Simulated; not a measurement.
# AlGaN2 (P3m1): Al_i (6-fold void), q = +2

How does the lattice of AlGaN2 (P3m1) respond to Al_i (6-fold void) at charge +2, and which states lie at the filling edge? The model is a cell of 72 host atoms with 1 Al put in.

Method: plane-wave PAW DFT, PBEsol; relaxation and single points of a defect supercell at fixed charge in a uniform background.

### Step 1. Starting point

The cell holds 73 atoms: 19 Al, 18 Ga and 36 N. Cell: a = 9.440 Å, b = 9.440 Å, c = 10.193 Å, α = 90.0°, β = 90.0°, γ = 120.0°. It derives from AlGaN2 (space group P3m1). Nearest the centre at fractional (0.111, 0.222, 0.152): Al73 at 0.00 Å, N51 at 2.06 Å, N3 at 2.06 Å, N11 at 2.06 Å, Ga50 at 2.07 Å, Ga2 at 2.07 Å, Ga10 at 2.07 Å, Al5 at 2.39 Å. The cell carries charge +2.

Coordinates:

```xyz
73
Lattice="9.4401 0.0000 0.0000 -4.7200 8.1753 0.0000 0.0000 0.0000 10.1926" Properties=species:S:1:pos:R:3 pbc="T T T"
Al    0.0000    0.0000    5.0939
Ga    1.5733    0.9084    2.5339
N     1.5733    0.9084    0.5736
N     0.0000    0.0000    3.1959
Al    0.0000    0.0000   10.1902
Ga    1.5733    0.9084    7.6302
N     1.5733    0.9084    5.6700
N     0.0000    0.0000    8.2923
Al   -1.5733    2.7251    5.0939
Ga    0.0000    3.6335    2.5339
N     0.0000    3.6335    0.5736
N    -1.5733    2.7251    3.1959
Al   -1.5733    2.7251   10.1902
Ga    0.0000    3.6335    7.6302
N     0.0000    3.6335    5.6700
N    -1.5733    2.7251    8.2923
Al   -3.1467    5.4502    5.0939
Ga   -1.5733    6.3586    2.5339
N    -1.5733    6.3586    0.5736
N    -3.1467    5.4502    3.1959
Al   -3.1467    5.4502   10.1902
Ga   -1.5733    6.3586    7.6302
N    -1.5733    6.3586    5.6700
N    -3.1467    5.4502    8.2923
Al    3.1467    0.0000    5.0939
Ga    4.7200    0.9084    2.5339
N     4.7200    0.9084    0.5736
N     3.1467    0.0000    3.1959
Al    3.1467    0.0000   10.1902
Ga    4.7200    0.9084    7.6302
N     4.7200    0.9084    5.6700
N     3.1467    0.0000    8.2923
Al    1.5733    2.7251    5.0939
Ga    3.1467    3.6335    2.5339
N     3.1467    3.6335    0.5736
N     1.5733    2.7251    3.1959
Al    1.5733    2.7251   10.1902
Ga    3.1467    3.6335    7.6302
N     3.1467    3.6335    5.6700
N     1.5733    2.7251    8.2923
Al    0.0000    5.4502    5.0939
Ga    1.5733    6.3586    2.5339
N     1.5733    6.3586    0.5736
N     0.0000    5.4502    3.1959
Al    0.0000    5.4502   10.1902
Ga    1.5733    6.3586    7.6302
N     1.5733    6.3586    5.6700
N     0.0000    5.4502    8.2923
Al    6.2934    0.0000    5.0939
Ga    7.8667    0.9084    2.5339
N     7.8667    0.9084    0.5736
N     6.2934    0.0000    3.1959
Al    6.2934    0.0000   10.1902
Ga    7.8667    0.9084    7.6302
N     7.8667    0.9084    5.6700
N     6.2934    0.0000    8.2923
Al    4.7200    2.7251    5.0939
Ga    6.2934    3.6335    2.5339
N     6.2934    3.6335    0.5736
N     4.7200    2.7251    3.1959
Al    4.7200    2.7251   10.1902
Ga    6.2934    3.6335    7.6302
N     6.2934    3.6335    5.6700
N     4.7200    2.7251    8.2923
Al    3.1467    5.4502    5.0939
Ga    4.7200    6.3586    2.5339
N     4.7200    6.3586    0.5736
N     3.1467    5.4502    3.1959
Al    3.1467    5.4502   10.1902
Ga    4.7200    6.3586    7.6302
N     4.7200    6.3586    5.6700
N     3.1467    5.4502    8.2923
Al    0.0000    1.8167    1.5518
```

Screening for the image-charge correction: ε∞ = (5.11, 5.11, 5.28), ε0 = (9.11, 9.11, 10.27), from a response run on this crystal (DFPT, PBEsol) at that run's own cell.

The cell's shortest repeat is 9.4 Å.

Spin is on, and the cell's moment is fixed at 1 μB.

### Step 2. Geometry, PBEsol

Random displacements of about 0.05 Å break the site symmetry at the start, so that the relaxation can reach a distorted minimum if there is one. Forces are taken at one point at (¼, ¼, ¼). The cell holds 2 electrons fewer than the neutral one, with a uniform background that keeps it neutral on the whole. The electron count is odd, so at least one spin is unpaired; this run locks the moment at 1 μB.

File qp2_M1.relax/input.yaml:

```yaml
crystal:
  lattice:
    - [3.14668549, 0.0, 0.0]
    - [-1.57334275, 2.72510957, 0.0]
    - [0.0, 0.0, 5.09631801]
  atoms:
    - { symbol: Al, position: [0.0, 0.0, 0.99952902] }
    - { symbol: Ga, position: [0.66666667, 0.33333333, 0.4972043] }
    - { symbol: "N", position: [0.66666667, 0.33333333, 0.11255905] }
    - { symbol: "N", position: [0.0, 0.0, 0.62710764] }
  supercell: [3, 3, 2]
  defects:
    - { interstitial: { symbol: Al, position: [0.111111, 0.222222, 0.152244] } }
total_charge: 2
basis:
  ecutwfc: 420
  xc_grid: 2
hamiltonian:
  xc: pbesol
kpoints:
  mp_grid: { grid: [1, 1, 1], shift: [0.25, 0.25, 0.25] }
magnetization:
  spin_polarized: true
  initial_magnetization: 1
  spin_locking: { lock_magnetization: hard }
scf:
  occupations: { method: fixed }
  max_iter: 60
output:
  forces: true
  charged_corrections: { epsilon: [5.11, 5.11, 5.28], static_epsilon: [9.11, 9.11, 10.27] }
relax:
  f_tol: 0.02
  max_steps: 80
  random_displacement: { amplitude: 0.05, seed: 89 }
checkpoint:
  write: "../qp2_M1.relax.run"
  compress: false
  write_wavefunctions: true
  write_every: 100000
```

Run with:

```console
$ dft run input.yaml --threads 4 --pin off --max-ram 7536MiB --backend cpu --events-out ev --progress --plain --runs-dir out
```

Numbers of over 12 decimals in the logs are rounded to 6 here.

The log of the run:

```text
[... repeated set-up lines and file paths are left out, and long positions are rounded to six places ...]
Engine: dft, aarch64-unknown-linux-gnu
Pseudopotentials: kind: paw
Pseudopotential: Al, paw, valence charge 3, recommended cutoff 420 eV (normal), Al.paw
Pseudopotential: Ga, paw, valence charge 13, recommended cutoff 420 eV (normal), Ga.paw
Pseudopotential: N, paw, valence charge 5, recommended cutoff 420 eV (normal), N.paw
Functional definition: PBEsol
  exchange = pbesol_x
  correlation = pbesol_c
Crystal: 73 atoms, lattice volume = 786.622 Å³
Basis set: ecut = 420 eV, 15335 PW (Γ), exchange–correlation on 128×128×144 points (8 copies of the dense FFT grid, shifted against one another)
Bands: 308, of which v1, the nominal top of the filled ones, is band 235 counted from 1 (234 counted from 0)
Symmetry: 1 space group operations
k-points: 1
Non-local potential: Al, projectors of the file, l = 0: 2, l = 1: 2, l = 2: 1
Non-local potential: Ga, projectors of the file, l = 0: 2, l = 1: 2, l = 2: 3, l = 3: 1
Non-local potential: N, projectors of the file, l = 0: 2, l = 1: 2, l = 2: 1
PAW form: soft (Blöchl's): semilocal exchange-correlation on the pseudo side does not see the compensation charge
PAW frozen core: Al, regenerated for the run's functional, and the local potential with it (the file was generated under x = pbe(κ = 0.804, μ = 0.219515), c = pbe(β = 0.066725))
PAW frozen core: Ga, regenerated for the run's functional, and the local potential with it (the file was generated under x = pbe(κ = 0.804, μ = 0.219515), c = pbe(β = 0.066725))
PAW frozen core: N, regenerated for the run's functional, and the local potential with it (the file was generated under x = pbe(κ = 0.804, μ = 0.219515), c = pbe(β = 0.066725))
PAW one-centre angular grid: Al, 110 points (default); XC on 64 Gauss nodes
PAW one-centre angular grid: Ga, 590 points (default); XC on 64 Gauss nodes
PAW one-centre angular grid: N, 110 points (default); XC on 64 Gauss nodes
Initial density: superposition of atomic densities (chi_scale 0.1, normalization cell, long waves kept (reshape's long-wave potential 0.19 eV rms))
Starting moments: Σ|m| = 1 μB on 73 of 73 sites
Initial wavefunctions: pseudopotential atomic-orbital guess
Functional: x = pbesol(κ = 0.804, μ = 0.123457), c = pbesol(β = 0.046)
SCF iter   1: F=—  HF=-91090.595713 eV  |F-HF|=—  |Δ(HF+E_count)|=         —  Δρ=6.05e-2 (↑5.99e-2 ↓6.05e-2)  dr2=1.14e2  dr2_m=1.19e-1  M=1.000 μB ∫|m|=1.031 μB  β_m=0.30  ethr=3.10e-3  ⟨swp⟩=4.0  Hψ=1780  notcnv=0  defer=142
preconditioner: auto → Resta (q_TF=auto, 2.503 Å⁻¹)  ε∞=3.9  [insulator: Δε(μ)=1.899 eV  Ē_g=16.706 eV  n_scr=212 (ndim 8)  ℏωp=28.7 eV  f_vac=0.000  ε∞_Penn≈3.9]
spin=Collinear: Resta preconditioning applied to the charge; magnetization (m = ρ↑ − ρ↓) channel mixes plain (no charge-response kernel on spin).
SCF iter   2: F=—  HF=-91065.148361 eV  |F-HF|=—  |Δ(HF+E_count)|=    2.54e1  Δρ=3.37e-2 (↑3.32e-2 ↓3.37e-2)  dr2=3.39e1  dr2_m=5.80e-2  M=1.000 μB ∫|m|=1.034 μB  β_m=0.46  ethr=3.10e-3  ⟨swp⟩=2.0  Hψ=1091  notcnv=0  defer=140
SCF iter   3: F=—  HF=-91054.717092 eV  |F-HF|=—  |Δ(HF+E_count)|=    1.04e1  Δρ=1.17e-2 (↑1.15e-2 ↓1.17e-2)  dr2=3.02e0  dr2_m=6.68e-3  M=1.000 μB ∫|m|=1.070 μB  β_m=0.67  ethr=3.10e-3  ⟨swp⟩=3.0  Hψ=960  notcnv=0  defer=142
SCF iter   4: F=—  HF=-91053.864833 eV  |F-HF|=—  |Δ(HF+E_count)|=   8.52e-1  Δρ=1.82e-3 (↑1.73e-3 ↓1.82e-3)  dr2=7.79e-2  dr2_m=1.67e-4  M=1.000 μB ∫|m|=1.084 μB  β_m=0.84  ethr=6.44e-4  ⟨swp⟩=3.5  Hψ=1109  notcnv=0  defer=141
SCF iter   5: F=—  HF=-91053.894868 eV  |F-HF|=—  |Δ(HF+E_count)|=   3.00e-2  Δρ=1.09e-3 (↑1.09e-3 ↓1.08e-3)  dr2=2.64e-2  dr2_m=7.35e-6  M=1.000 μB ∫|m|=1.089 μB  β_m=0.72  ethr=1.66e-5  ⟨swp⟩=3.0  Hψ=951  notcnv=0  defer=143
SCF iter   6: F=—  HF=-91053.884384 eV  |F-HF|=—  |Δ(HF+E_count)|=   1.05e-2  Δρ=1.95e-4 (↑1.95e-4 ↓1.91e-4)  dr2=1.02e-3  dr2_m=2.98e-6  M=1.000 μB ∫|m|=1.090 μB  β_m=0.70  ethr=5.62e-6  ⟨swp⟩=2.0  Hψ=949  notcnv=0  defer=143
SCF iter   7: F=—  HF=-91053.884925 eV  |F-HF|=—  |Δ(HF+E_count)|=   5.41e-4  Δρ=7.66e-5 (↑7.66e-5 ↓7.65e-5)  dr2=1.83e-4  dr2_m=1.77e-7  M=1.000 μB ∫|m|=1.090 μB  β_m=0.78  ethr=2.18e-7  ⟨swp⟩=2.0  Hψ=1086  notcnv=0  defer=143
SCF iter   8: F=—  HF=-91053.885013 eV  |F-HF|=—  |Δ(HF+E_count)|=   8.86e-5  Δρ=4.83e-5 (↑4.83e-5 ↓4.82e-5)  dr2=6.46e-5  dr2_m=2.13e-8  M=1.000 μB ∫|m|=1.090 μB  β_m=0.75  ethr=3.91e-8  ⟨swp⟩=2.0  Hψ=947  notcnv=0  defer=143
SCF iter   9: F=-91053.885015 eV  HF=-91053.885016 eV  |F-HF|=5.11e-7  |Δ(HF+E_count)|=   2.18e-6  Δρ=8.40e-6 (↑8.40e-6 ↓8.07e-6)  dr2=1.99e-6  dr2_m=2.64e-9  M=1.000 μB ∫|m|=1.090 μB  ethr=2.13e-9  ⟨swp⟩=2.0  Hψ=2037  notcnv=0
SCF 1 converged in 9 iterations: F = -91053.885015 eV  dr2 = 1.99e-6
  greatest PAW one-centre occupation: 0.996 electrons in one spin orbital (limit 2), on the Ga atom at site 9 (counted from 0), in its partial waves of l = 2
relax step   1: F+E_penalty+E_count = -91053.88501513 eV  Δ(F+E_penalty+E_count) = +0.000e0 eV  max|allowed force component| = 5.251e0 eV/Å  Δτ_max = 0.0000 Å  (9 SCF iters, dr2 threshold 1.00e-5 eV, accepted)
[... the SCF cycles and remarks between the steps are left out from here to the last step ...]
relax step   2: F+E_penalty+E_count = -91057.85782717 eV  Δ(F+E_penalty+E_count) = -3.973e0 eV  max|allowed force component| = 2.377e0 eV/Å  Δτ_max = 0.1507 Å  (7 SCF iters, dr2 threshold 1.00e-4 eV, accepted)
relax step   3: F+E_penalty+E_count = -91059.01291862 eV  Δ(F+E_penalty+E_count) = -1.155e0 eV  max|allowed force component| = 2.141e0 eV/Å  Δτ_max = 0.2000 Å  (7 SCF iters, dr2 threshold 1.00e-4 eV, accepted)
relax step   4: F+E_penalty+E_count = -91059.20107006 eV  Δ(F+E_penalty+E_count) = -1.882e-1 eV  max|allowed force component| = 7.270e-1 eV/Å  Δτ_max = 0.2000 Å  (5 SCF iters, dr2 threshold 1.00e-4 eV, accepted)
relax step   5: F+E_penalty+E_count = -91059.22579809 eV  Δ(F+E_penalty+E_count) = -2.473e-2 eV  max|allowed force component| = 3.598e-1 eV/Å  Δτ_max = 0.0602 Å  (6 SCF iters, dr2 threshold 6.10e-5 eV, accepted)
relax step   6: F+E_penalty+E_count = -91059.24621772 eV  Δ(F+E_penalty+E_count) = -2.042e-2 eV  max|allowed force component| = 4.679e-2 eV/Å  Δτ_max = 0.0204 Å  (5 SCF iters, dr2 threshold 1.49e-5 eV, accepted)
relax step   7: F+E_penalty+E_count = -91059.24636886 eV  Δ(F+E_penalty+E_count) = -1.511e-4 eV  max|allowed force component| = 2.620e-2 eV/Å  Δτ_max = 0.0041 Å  (6 SCF iters, accepted)
SCF iter   1: F=—  HF=-91059.246055 eV  |F-HF|=—  |Δ(HF+E_count)|=         —  Δρ=1.29e-4 (↑1.24e-4 ↓1.29e-4)  dr2=2.79e-4  dr2_m=4.87e-7  M=1.000 μB ∫|m|=1.091 μB  β_m=0.30  ethr=6.45e-7  ⟨swp⟩=4.0  Hψ=1233  notcnv=0  defer=143
SCF iter   2: F=—  HF=-91059.246005 eV  |F-HF|=—  |Δ(HF+E_count)|=   5.07e-5  Δρ=9.05e-5 (↑8.74e-5 ↓9.05e-5)  dr2=1.41e-4  dr2_m=2.71e-7  M=1.000 μB ∫|m|=1.091 μB  β_m=0.65  ethr=5.94e-8  ⟨swp⟩=1.0  Hψ=632  notcnv=0  defer=139
SCF iter   3: F=—  HF=-91059.245963 eV  |F-HF|=—  |Δ(HF+E_count)|=   4.20e-5  Δρ=1.39e-5 (↑1.38e-5 ↓1.39e-5)  dr2=5.35e-6  dr2_m=6.40e-9  M=1.000 μB ∫|m|=1.091 μB  β_m=0.63  ethr=3.02e-8  ⟨swp⟩=2.0  Hψ=916  notcnv=0  defer=139
SCF iter   4: F=—  HF=-91059.246661 eV  |F-HF|=—  |Δ(HF+E_count)|=   6.99e-4  Δρ=5.10e-6 (↑5.10e-6 ↓5.07e-6)  dr2=5.82e-7  dr2_m=7.53e-10  M=1.000 μB ∫|m|=1.091 μB  β_m=0.76  ethr=1.14e-9  ⟨swp⟩=2.0  Hψ=946  notcnv=0  defer=139
SCF iter   5: F=-91059.246661 eV  HF=-91059.246661 eV  |F-HF|=5.56e-8  |Δ(HF+E_count)|=   4.46e-8  Δρ=1.45e-6 (↑1.45e-6 ↓1.45e-6)  dr2=6.23e-8  dr2_m=4.61e-11  M=1.000 μB ∫|m|=1.091 μB  ethr=2.13e-11  ⟨swp⟩=3.5  Hψ=1563  notcnv=0
SCF 8 converged in 5 iterations: F = -91059.246661 eV  dr2 = 6.23e-8
relax step   8: F+E_penalty+E_count = -91059.24666106 eV  Δ(F+E_penalty+E_count) = -2.922e-4 eV  max|allowed force component| = 7.626e-3 eV/Å  Δτ_max = 0.0023 Å  (5 SCF iters, accepted)
NSCF: frozen V_eff on 1 k-points
the band table was solved once a step of the walk had ended and its energy, with any forces and stress, was formed, with the checks that follow a solve (2741 applications of the Hamiltonian). They found nothing against the state; [...]
SCF converged after 5 iterations
Magnetization: 1.0000 μB (235.0000 up, 234.0000 down)
Absolute magnetization: 1.0955 μB (∫|ρ↑−ρ↓|, with the PAW one-centre terms)
Spin contamination: 0.0018 ħ² per cell (⟨S²⟩ above its minimum at these occupations)
Per-site moments (μB) at R_I (Å): [(0.00179856, 0.776435), (0.00596113, 0.768089), (0.036713, 0.774424), [... 70 left out ...]
Free energy (F): -91059.246661 eV
Harris-Foulkes:  -91059.246661 eV  (|F-HF|=5.56e-8)
Internal energy: -91059.246661 eV  (E = F + TS)
E sigma→0 (E₀):  -91059.246661 eV
Fermi energy:    11.304010 (↑ 11.304010, ↓ 8.342567) eV
--- Per-component energies (eV) ---
  E_band       = 65.806021
  E_kinetic    = 7310.463946
  E_local      = -45991.863871  (includes V_loc(G=0)·N_el)
  E_nonlocal   = 9569.127624
  E_hartree    = 20910.753749
  E_xc         = -4139.998719
  E_vxc        = -4359.683029  (∫ρ·V_xc dr)
  E_paw        = -48217.098759  (= ΣΔE_a)
  E_vpaw       = -8283.755041  (= ΣTr[D̂ρ^β])
  E_aug_tail   = 0.002057  (compensation charges beyond the density's cutoff)
  E_ewald      = -30517.541487
  E_core_change = 16.908800  (= ΣΔE_core)
  E_smearing   = -0.000000  (= −TS)
  E_closure    = -0.000000  (closes the sum)
  E_deformation_potential = 35.866347  (in the stress; not in F)
  Σ components = -91059.246661   (vs F -91059.246661, Δ=0.00e0)
--- Forces (eV/Å), atoms counted from 1 ---
  atom   1  Al     0.00275278    -0.00029085    -0.00141581
  atom   2  Ga    -0.00128617     0.00112323    -0.00068821
  atom   3  N      0.00028902     0.00009227     0.00034258
  [... 1 atom left out ...]
  atom   5  Al     0.00000541    -0.00295063    -0.00257737
  [... 4 atoms left out ...]
  atom  10  Ga     0.00122360    -0.00224996    -0.00087703
  atom  11  N     -0.00098097     0.00104404    -0.00019446
  [... 1 atom left out ...]
  atom  13  Al    -0.00297442     0.00230189    -0.00145818
  [... 23 atoms left out ...]
  atom  37  Al     0.00306209     0.00177916    -0.00218516
  [... 12 atoms left out ...]
  atom  50  Ga     0.00214114     0.00122246    -0.00172332
  atom  51  N     -0.00099999    -0.00046426    -0.00000292
  [... 21 atoms left out ...]
  atom  73  Al    -0.00062562    -0.00166938     0.00762535
  max |Σ_I F_I| component: 2.84e-4 eV/Å
--- Charged-cell corrections in eV (Makov–Payne, q = +2.000 e, ε = [9.110, 9.110, 10.270]) ---
  F (periodic)     = -91059.246661  (uncorrected; the corrections below are reported, never added to it)
  E_corr1          = +0.938709  (monopole, q²α_M/2ε̄L, of the cell on which ε is isotropic)
  F Makov-Payne    = -91058.307952  (F + E_corr1; no measured alignment; for a localised charge, not one spread in a band: unchecked)
  no potential alignment in this run, which stands beside a crystal: run the host's input off dft write-host-input, and read the two finished runs by dft place-levels (neither reads a slab, a wire or a sheet, whose cell leaves a vacuum)
--- Band table (eV) ---
  k-point 0 ↑: bands = ["-7.0024", "-6.7323", "-6.6487", "-6.6117", [... 300 left out ...] "17.8300", "17.8852", "17.9310", "17.9831"]
  k-point 0 ↓: bands = ["-6.9527", "-6.7128", "-6.6192", "-6.5855", [... 300 left out ...] "17.8458", "17.9061", "17.9494", "17.9969"]
--- Relaxed structure (8 steps of the walk, 8 accepted, 0 SCFs on fresh bases) ---
  F+E_penalty+E_count = -91059.24666106 eV   max|allowed force component| = 7.626e-3 eV/Å
  atoms:
    - { symbol: Al, position: [-0.001433, -0.003114, 0.507517] }
    - { symbol: Ga, position: [0.225552, 0.109086, 0.275386] }
    - { symbol: N, position: [0.217493, 0.117237, 0.050276] }
    [... 1 atom left out ...]
    - { symbol: Al, position: [-0.010064, -0.019833, 0.981379] }
    [... 4 atoms left out ...]
    - { symbol: Ga, position: [0.225149, 0.451219, 0.274850] }
    - { symbol: N, position: [0.217446, 0.434343, 0.049885] }
    [... 1 atom left out ...]
    - { symbol: Al, position: [-0.009599, 0.344213, 0.981532] }
    [... 23 atoms left out ...]
    - { symbol: Al, position: [0.354378, 0.344643, 0.981494] }
    [... 12 atoms left out ...]
    - { symbol: Ga, position: [0.883315, 0.109319, 0.275111] }
    - { symbol: N, position: [0.900276, 0.117030, 0.049470] }
    [... 21 atoms left out ...]
    - { symbol: Al, position: [0.111512, 0.222730, 0.122079] }
```

Wall time 3.1 min (4 threads of Arm Neoverse V1, shared host); peak memory 2.8 GiB.

Relaxation path:

```tsv
step	energy less that of the first step (eV)	largest force component (eV/Å)
1	0.0000	5.2514
2	-3.9728	2.3772
3	-5.1279	2.1408
4	-5.3161	0.7270
5	-5.3408	0.3598
6	-5.3612	0.0468
7	-5.3614	0.0262
8	-5.3616	0.0076
```

The atoms that moved most (Å, from the sites as typed, ahead of the random displacement, the mean shift of all atoms taken out):

```tsv
atom	dx	dy	dz	length
Al73	0.002	-0.003	-0.307	0.307
Ga2	0.041	-0.023	0.273	0.277
Ga50	-0.044	-0.021	0.270	0.275
Ga10	-0.004	0.049	0.268	0.272
Al5	-0.001	-0.169	-0.187	0.252
Al37	0.146	0.086	-0.186	0.251
Al13	-0.142	0.082	-0.186	0.248
N8	-0.003	-0.021	-0.113	0.115
```

The largest force component ends at 0.0076 eV/Å, within the tolerance of 0.02 eV/Å. The energy fell by 5.36 eV, counted from the randomly displaced start.

Neighbours of Al73 at the end:

```tsv
atom	distance (Å)
N3	1.877
N51	1.879
N11	1.880
Ga2	2.430
Ga50	2.432
Ga10	2.432
Al13	2.447
Al5	2.447
Al37	2.449
```

[end of part 1 of 2]

[Logs are printed without paths, hosts, clocks, repeated set-up lines and the standing remarks that a program may print on its own settings, such as how far it seeks lower states.]

[Hosts, paths, dates, database ids (printed as entryN), source tags and the programs' standing remarks are cut or masked in the printed files.]

[A defect's name tells the site on which it was built; relaxed atoms can leave that site.]

[For some hosts the program warned that the k-mesh of the response run may be too coarse for force constants and the static dielectric constant; such warnings are not shown here.]
